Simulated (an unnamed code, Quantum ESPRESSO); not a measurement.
## KBr (Pm-3m): what goes wrong in a phonon run

Aim: a sound run on KBr (Pm-3m), then inputs with one fault each.

Program: Quantum ESPRESSO 7.5. Level of theory: DFT LDA, scalar-relativistic, plane waves, JTH PAW pseudopotentials. Results are calculated unless marked as measured.

## Step 1: Starting point

Symmetry: Pm-3m, No. 221, cubic system. Conventional cell: a = 3.833 Å, b = 3.833 Å, c = 3.833 Å, α = 90.00°, β = 90.00°, γ = 90.00°. Nearest to K lie 8 Br at 3.32 Å. Br has 8 K at 3.32 Å nearest. Farther neighbours and most contacts between anions are not listed.

Coordinates:

```cif
data_structure
_symmetry_space_group_name_H-M 'P 1'
_symmetry_Int_Tables_number 1
_cell_length_a 3.8327
_cell_length_b 3.8327
_cell_length_c 3.8327
_cell_angle_alpha 90.000
_cell_angle_beta 90.000
_cell_angle_gamma 90.000
_cell_volume 56.30
loop_
_atom_site_label
_atom_site_type_symbol
_atom_site_fract_x
_atom_site_fract_y
_atom_site_fract_z
_atom_site_occupancy
K1 K 0.00000 0.00000 0.00000 1
Br2 Br 0.50000 0.50000 0.50000 1
```

## Step 2: Ground state

The response is built on this ground state, so it is converged far tighter than an energy would need. With a gap, occupations are fixed, which also allows the response to an electric field.

scf.in

```
&CONTROL
  calculation = 'scf'
  prefix      = 'x'
  outdir      = './tmp'
  pseudo_dir  = './pseudo'
  tprnfor     = .true.
  tstress     = .true.
/
&SYSTEM
  ibrav       = 0
  nat         = 2
  ntyp        = 2
  ecutwfc     = 40.0
  ecutrho     = 200.0
  occupations = 'fixed'
  nbnd        = 10
/
&ELECTRONS
  conv_thr         = 1.0d-12
  mixing_beta      = 0.7
  electron_maxstep = 100
/
ATOMIC_SPECIES
 K      39.0983  K.upf
 Br     79.9040  Br.upf
CELL_PARAMETERS angstrom
     3.832695647    0.000000000    0.000000000
     0.000000000    3.832695647    0.000000000
     0.000000000    0.000000000    3.832695647
ATOMIC_POSITIONS crystal
 K      0.000000000   0.000000000   0.000000000
 Br     0.500000000   0.500000000   0.500000000
K_POINTS automatic
 6 6 6 0 0 0
```

Command:

```
> OMP_NUM_THREADS=1 mpirun -n 4 pw.x -nk 4 -in scf.in > scf.out
```

The program printed:

```text
[banners, grids, parts of the stress and lines that vanish by symmetry left out]
Program PWSCF v.7.5
     file K.upf: wavefunction(s)  3S 4S 3P 4P 0D renormalized
     file Br.upf: wavefunction(s)  4S 0S 4P 0P renormalized
[...]
kinetic-energy cutoff     =      40.0000  Ry
     charge density cutoff     =     200.0000  Ry
     scf convergence threshold =      1.0E-12
[...]
Exchange-correlation= SLA PW NOGX NOGC
                           (   1   4   0   0   0   0   0)
[...]
48 Sym. Ops., with inversion, found
[...]
number of k points=    20
[...]
End of self-consistent calculation
[...]
highest occupied, lowest unoccupied level (ev):     3.4311    7.4414
!    total energy              =    -307.81711732 Ry
[...]
convergence has been achieved in  22 iterations
[...]
atom    1 type  1   force =     0.00000000    0.00000000    0.00000000
     atom    2 type  2   force =     0.00000000    0.00000000    0.00000000
     Total force =     0.000000     Total SCF correction =     0.000000
[...]
total   stress  (Ry/bohr**3)                   (kbar)     P=        0.10
[...]
XML data file, charge density, pseudopotentials, collected wavefunctions

   JOB DONE.
```

Run time: 3.5 s. Hardware: 4 MPI ranks of Arm Neoverse V2, shared host; 14 s of CPU time.

This step gave:

```yaml
volume_per_atom: 28.15 Å³
pressure: 0.01 GPa
gap_on_the_k_mesh: 4.010 eV
```

The cell stands at 0.01 GPa, close enough for phonons.

## Step 3: Linear response on the mesh

Linear response treats each wavevector in the unit cell, with no supercell; the 2×2×2 mesh fixes the range of the force constants to be had.

ph.in

```
phonons
&INPUTPH
  prefix = 'x'
  outdir = './tmp'
  fildyn = 'x.dyn'
  tr2_ph = 1.0d-18
  epsil  = .true.
  ldisp  = .true.
  nq1    = 2
  nq2    = 2
  nq3    = 2
/
```

Command:

```
> OMP_NUM_THREADS=1 mpirun -n 4 ph.x -nk 4 -in ph.in > ph.out
```

The program printed:

```text
[banners, grids, parts of the stress and lines that vanish by symmetry left out]
[banner, memory and clock lines left out]
Program PHONON v.7.5

     ./tmp/x.save/

     file K.upf: wavefunction(s)  3S 4S 3P 4P 0D renormalized
     file Br.upf: wavefunction(s)  4S 0S 4P 0P renormalized

     IMPORTANT: XC functional enforced from input :
     Exchange-correlation= PW
                           (   1   4   0   0   0   0   0)
     Any further DFT definition will be discarded
     Please, verify this is what you really want

     G-vector sticks info

     Check: negative core charge=   -0.000017

     negative rho (up, down):  4.301E-05 0.000E+00
     Reading collected, re-writing distributed wavefunctions in ./tmp/

     Dynamical matrices for ( 2, 2, 2)  uniform grid of q-points
     (   4 q-points):
       N         xq(1)         xq(2)         xq(3)
       1   0.000000000   0.000000000   0.000000000
       2   0.000000000   0.000000000  -0.500000000
[...]
Number and degeneracy of irreps per q-point
       N         xq(1)         xq(2)         xq(3)   N irreps
       1   0.000000000   0.000000000   0.000000000       2
        3   3
       2   0.000000000   0.000000000  -0.500000000       4
[...]
3   0.000000000  -0.500000000  -0.500000000       4
[...]
4  -0.500000000  -0.500000000  -0.500000000       2
        3   3

     Calculation of q =    0.0000000   0.0000000   0.0000000

     phonons

     bravais-lattice index     =            0
     lattice parameter (alat)  =       7.2427  a.u.
     unit-cell volume          =     379.9353 (a.u.)^3
     number of atoms/cell      =            2
     number of atomic types    =            2
     kinetic-energy cut-off    =      40.0000  Ry
     charge density cut-off    =     200.0000  Ry
     convergence threshold     =      1.0E-18
     beta                      =       0.7000
     number of iterations used =            4
     Exchange-correlation= PW
                           (   1   4   0   0   0   0   0)

     celldm(1)=    7.24275  celldm(2)=    0.00000  celldm(3)=    0.00000
     celldm(4)=    0.00000  celldm(5)=    0.00000  celldm(6)=    0.00000

     crystal axes: (cart. coord. in units of alat)
               a(1) = (  1.0000  0.0000  0.0000 )
               a(2) = (  0.0000  1.0000  0.0000 )
               a(3) = (  0.0000  0.0000  1.0000 )

     reciprocal axes: (cart. coord. in units 2 pi/alat)
               b(1) = (  1.0000  0.0000  0.0000 )
               b(2) = (  0.0000  1.0000  0.0000 )
               b(3) = (  0.0000  0.0000  1.0000 )

     Atoms inside the unit cell:

     Cartesian axes

     site n.  atom      mass           positions (alat units)
        1  K      39.0983   tau(    1) = (    0.00000    0.00000    0.00000  )
        2  Br     79.9040   tau(    2) = (    0.50000    0.50000    0.50000  )

     Computing dynamical matrix for
                    q = (   0.0000000   0.0000000   0.0000000 )

     49 Sym.Ops. (with q -> -q+G )

     G cutoff =  265.7521  (  18037 G-vectors)     FFT grid: ( 36, 36, 36)
     G cutoff =  212.6017  (  13037 G-vectors)  smooth grid: ( 30, 30, 30)
     number of k points=    20

     PseudoPot. # 1 for K  read from file:
     ./pseudo/K.upf
     Pseudo is Projector augmented-wave + core cor, Zval =  9.0
     Shape of augmentation charge: SINC**2

     PseudoPot. # 2 for Br read from file:
     ./pseudo/Br.upf
     Pseudo is Projector augmented-wave + core cor, Zval =  7.0
     Shape of augmentation charge: BESSEL

     Mode symmetry, O_h (m-3m)  point group:

     Electric field:
     Dielectric constant
     Born effective charges in two ways

     Atomic displacements:
     There are    2 irreducible representations

     Representation     1      3 modes -  To be done

     Representation     2      3 modes -  To be done

     Alpha used in Ewald sum =   2.0000

     negative rho (up, down):  4.301E-05 0.000E+00

     Electric Fields Calculation

      thresh= 1.000E-02 alpha_mix =  0.700 |ddv_scf|^2 =  2.477E-07

      [... iterations left out ...]
      thresh= 5.035E-10 alpha_mix =  0.700 |ddv_scf|^2 =  3.025E-19

     End of electric fields calculation

          Dielectric constant in cartesian axis

          (       3.147080664       0.000000000       0.000000000 )
          (       0.000000000       3.147080664       0.000000000 )
          (       0.000000000       0.000000000       3.147080664 )

          Effective charges (d Force / dE) in cartesian axis without acoustic sum rule applied (asr)

           atom    1  K     Mean Z*:        1.19606
      Ex  (        1.19606        0.00000        0.00000 )
      Ey  (        0.00000        1.19606        0.00000 )
      Ez  (        0.00000        0.00000        1.19606 )
           atom    2  Br    Mean Z*:       -1.20316
      Ex  (       -1.20316        0.00000        0.00000 )
      Ey  (        0.00000       -1.20316        0.00000 )
      Ez  (        0.00000        0.00000       -1.20316 )

          Effective charges Sum: Mean:       -0.00710
             -0.00710        0.00000        0.00000
              0.00000       -0.00710        0.00000
              0.00000        0.00000       -0.00710

          Effective charges (d Force / dE) in cartesian axis with asr applied:
           atom    1  K     Mean Z*:        1.19961
      E*x (        1.19961        0.00000        0.00000 )
      E*y (        0.00000        1.19961        0.00000 )
      E*z (        0.00000        0.00000        1.19961 )
           atom    2  Br    Mean Z*:       -1.19961
      E*x (       -1.19961        0.00000        0.00000 )
      E*y (        0.00000       -1.19961        0.00000 )
      E*z (        0.00000        0.00000       -1.19961 )

     Representation #   1 modes #   1   2   3

     Self-consistent Calculation

[...]
[... iterations left out ...]
[...]
End of self-consistent calculation

     Convergence has been achieved

     Representation #   2 modes #   4   5   6

     Self-consistent Calculation

[...]
End of self-consistent calculation

     Convergence has been achieved

     Number of q in the star =    1
     List of q in the star:
[...]
Dielectric constant in cartesian axis

          (       3.147080664       0.000000000       0.000000000 )
          (       0.000000000       3.147080664       0.000000000 )
          (       0.000000000       0.000000000       3.147080664 )

          Effective charges (d Force / dE) in cartesian axis without acoustic sum rule applied (asr)

           atom    1  K     Mean Z*:        1.19606
      Ex  (        1.19606        0.00000        0.00000 )
      Ey  (        0.00000        1.19606        0.00000 )
      Ez  (        0.00000        0.00000        1.19606 )
           atom    2  Br    Mean Z*:       -1.20316
      Ex  (       -1.20316        0.00000        0.00000 )
      Ey  (        0.00000       -1.20316        0.00000 )
      Ez  (        0.00000        0.00000       -1.20316 )

          Effective charges Sum: Mean:       -0.00710
             -0.00710        0.00000        0.00000
              0.00000       -0.00710        0.00000
              0.00000        0.00000       -0.00710

          Effective charges (d Force / dE) in cartesian axis with asr applied:
           atom    1  K     Mean Z*:        1.19961
      E*x (        1.19961        0.00000        0.00000 )
      E*y (        0.00000        1.19961        0.00000 )
      E*z (        0.00000        0.00000        1.19961 )
           atom    2  Br    Mean Z*:       -1.19961
      E*x (       -1.19961        0.00000        0.00000 )
      E*y (        0.00000       -1.19961        0.00000 )
      E*z (        0.00000        0.00000       -1.19961 )

          Effective charges (d P / du) in cartesian axis

           atom      1K
      Px  (        1.19606        0.00000        0.00000 )
      Py  (        0.00000        1.19606        0.00000 )
      Pz  (        0.00000        0.00000        1.19606 )
           atom      2Br
      Px  (       -1.20316        0.00000        0.00000 )
      Py  (        0.00000       -1.20316        0.00000 )
      Pz  (        0.00000        0.00000       -1.20316 )

     Diagonalizing the dynamical matrix

     q = (    0.000000000   0.000000000   0.000000000 )

 **************************************************************************
     freq (    1) =       0.044338 [THz] =       1.478960 [cm-1]
     freq (    2) =       0.044338 [THz] =       1.478960 [cm-1]
     freq (    3) =       0.044338 [THz] =       1.478960 [cm-1]
     freq (    4) =       3.185646 [THz] =     106.261702 [cm-1]
     freq (    5) =       3.185646 [THz] =     106.261702 [cm-1]
     freq (    6) =       3.185646 [THz] =     106.261702 [cm-1]
 **************************************************************************

     Mode symmetry, O_h (m-3m)  point group:

     freq (   1-   3) =          1.5  [cm-1]   --> T_1u G_15  G_4- I
     freq (   4-   6) =        106.3  [cm-1]   --> T_1u G_15  G_4- I

     Calculation of q =    0.0000000   0.0000000  -0.5000000
     [... set-up and bands at k+q left out ...]

     Mode symmetry, D_4h(4/mmm) point group:

     Atomic displacements:
     There are    4 irreducible representations

[...]
Message from routine init_vloc:
     Interpolation table for Vloc re-allocated

     Alpha used in Ewald sum =   2.0000

     negative rho (up, down):  4.301E-05 0.000E+00

     Representation #   1 mode #   1

[...]
Convergence has been achieved

     Representation #   2 modes #   2   3

[...]
Convergence has been achieved

     Representation #   3 mode #   4

[...]
Convergence has been achieved

     Representation #   4 modes #   5   6

[...]
Convergence has been achieved

     Number of q in the star =    3
     List of q in the star:
[...]
Diagonalizing the dynamical matrix

     q = (    0.000000000   0.000000000  -0.500000000 )

[...]
freq (    1) =       1.732553 [THz] =      57.791750 [cm-1]
     freq (    2) =       1.732553 [THz] =      57.791750 [cm-1]
     freq (    3) =       2.443003 [THz] =      81.489805 [cm-1]
     freq (    4) =       2.443003 [THz] =      81.489805 [cm-1]
     freq (    5) =       3.314497 [THz] =     110.559703 [cm-1]
     freq (    6) =       4.706465 [THz] =     156.990761 [cm-1]
[...]
Mode symmetry, D_4h(4/mmm) point group:

     freq (   1-   2) =         57.8  [cm-1]   --> E_g  X_5  M_5
     freq (   3-   4) =         81.5  [cm-1]   --> E_u  X_5' M_5'
     freq (   5-   5) =        110.6  [cm-1]   --> A_1g X_1  M_1
     freq (   6-   6) =        157.0  [cm-1]   --> A_2u X_4' M_4'

     Calculation of q =    0.0000000  -0.5000000  -0.5000000
     [... set-up and bands at k+q left out ...]

     Mode symmetry, D_4h(4/mmm) point group:

     Atomic displacements:
     There are    4 irreducible representations

[...]
Alpha used in Ewald sum =   2.0000

     negative rho (up, down):  4.301E-05 0.000E+00

     Representation #   1 mode #   1

[...]
Convergence has been achieved

     Representation #   2 mode #   2

[...]
Convergence has been achieved

     Representation #   3 modes #   3   4

[...]
Convergence has been achieved

     Representation #   4 modes #   5   6

[...]
Convergence has been achieved

     Number of q in the star =    3
     List of q in the star:
[...]
3  -0.500000000   0.000000000  -0.500000000

     Diagonalizing the dynamical matrix

     q = (    0.000000000  -0.500000000  -0.500000000 )

[...]
freq (    1) =       1.479332 [THz] =      49.345209 [cm-1]
     freq (    2) =       2.285172 [THz] =      76.225123 [cm-1]
     freq (    3) =       2.564151 [THz] =      85.530886 [cm-1]
     freq (    4) =       2.564151 [THz] =      85.530886 [cm-1]
     freq (    5) =       3.905883 [THz] =     130.286237 [cm-1]
     freq (    6) =       3.905883 [THz] =     130.286237 [cm-1]
[...]
Mode symmetry, D_4h(4/mmm) point group:

     freq (   1-   1) =         49.3  [cm-1]   --> B_1u X_2' M_2'
     freq (   2-   2) =         76.2  [cm-1]   --> A_2u X_4' M_4'
     freq (   3-   4) =         85.5  [cm-1]   --> E_u  X_5' M_5'
     freq (   5-   6) =        130.3  [cm-1]   --> E_u  X_5' M_5'

     Calculation of q =   -0.5000000  -0.5000000  -0.5000000
     [... set-up and bands at k+q left out ...]

     Mode symmetry, O_h (m-3m)  point group:

     Atomic displacements:
     There are    2 irreducible representations

     Representation     1      3 modes -  To be done

     Representation     2      3 modes -  To be done

     Alpha used in Ewald sum =   2.0000

     negative rho (up, down):  4.301E-05 0.000E+00

     Representation #   1 modes #   1   2   3

     Self-consistent Calculation

[...]
[... iterations left out ...]
[...]
End of self-consistent calculation

     Convergence has been achieved

     Representation #   2 modes #   4   5   6

     Self-consistent Calculation

      thresh= 1.000E-02 alpha_mix =  0.700 |ddv_scf|^2 =  2.082E-06

      [... iterations left out ...]
      thresh= 2.603E-10 alpha_mix =  0.700 |ddv_scf|^2 =  7.670E-21

     End of self-consistent calculation

     Convergence has been achieved

     Number of q in the star =    1
     List of q in the star:
          1  -0.500000000  -0.500000000  -0.500000000

     Diagonalizing the dynamical matrix

     q = (   -0.500000000  -0.500000000  -0.500000000 )

 **************************************************************************
     freq (    1) =       2.892522 [THz] =      96.484164 [cm-1]
     freq (    2) =       2.892522 [THz] =      96.484164 [cm-1]
     freq (    3) =       2.892522 [THz] =      96.484164 [cm-1]
     freq (    4) =       3.527656 [THz] =     117.669948 [cm-1]
     freq (    5) =       3.527656 [THz] =     117.669948 [cm-1]
     freq (    6) =       3.527656 [THz] =     117.669948 [cm-1]
 **************************************************************************

     Mode symmetry, O_h (m-3m)  point group:

     freq (   1-   3) =         96.5  [cm-1]   --> T_2g G_25' G_5+
     freq (   4-   6) =        117.7  [cm-1]   --> T_1u G_15  G_4-
```

It took 1.8 min on 4 MPI ranks.

Read from the output:

* miss of the charge sum rule: 0.007100 e
* largest acoustic frequency at the zone centre before the sum rule: 1.48 cm⁻¹
* highest optical zone-centre mode (no LO-TO term): 106.3 cm⁻¹
* lowest optical zone-centre mode: 106.3 cm⁻¹
* mean high-frequency dielectric constant: 3.147
* largest Born charge in size (third of the trace): 1.203 e
* lowest mode on the q mesh (acoustic ones at the zone centre apart): 49.35 cm⁻¹

(Continued in part 2 of 2.)

[Host names and launcher messages were left out of these logs when they were recorded.]

[Logs are printed without paths, hosts, clocks, repeated set-up lines and the standing remarks that a program may print on its own settings, such as how far it seeks lower states.]

[Hosts, paths, dates, database ids (printed as entryN), source tags and the programs' standing remarks are cut or masked in the printed files.]
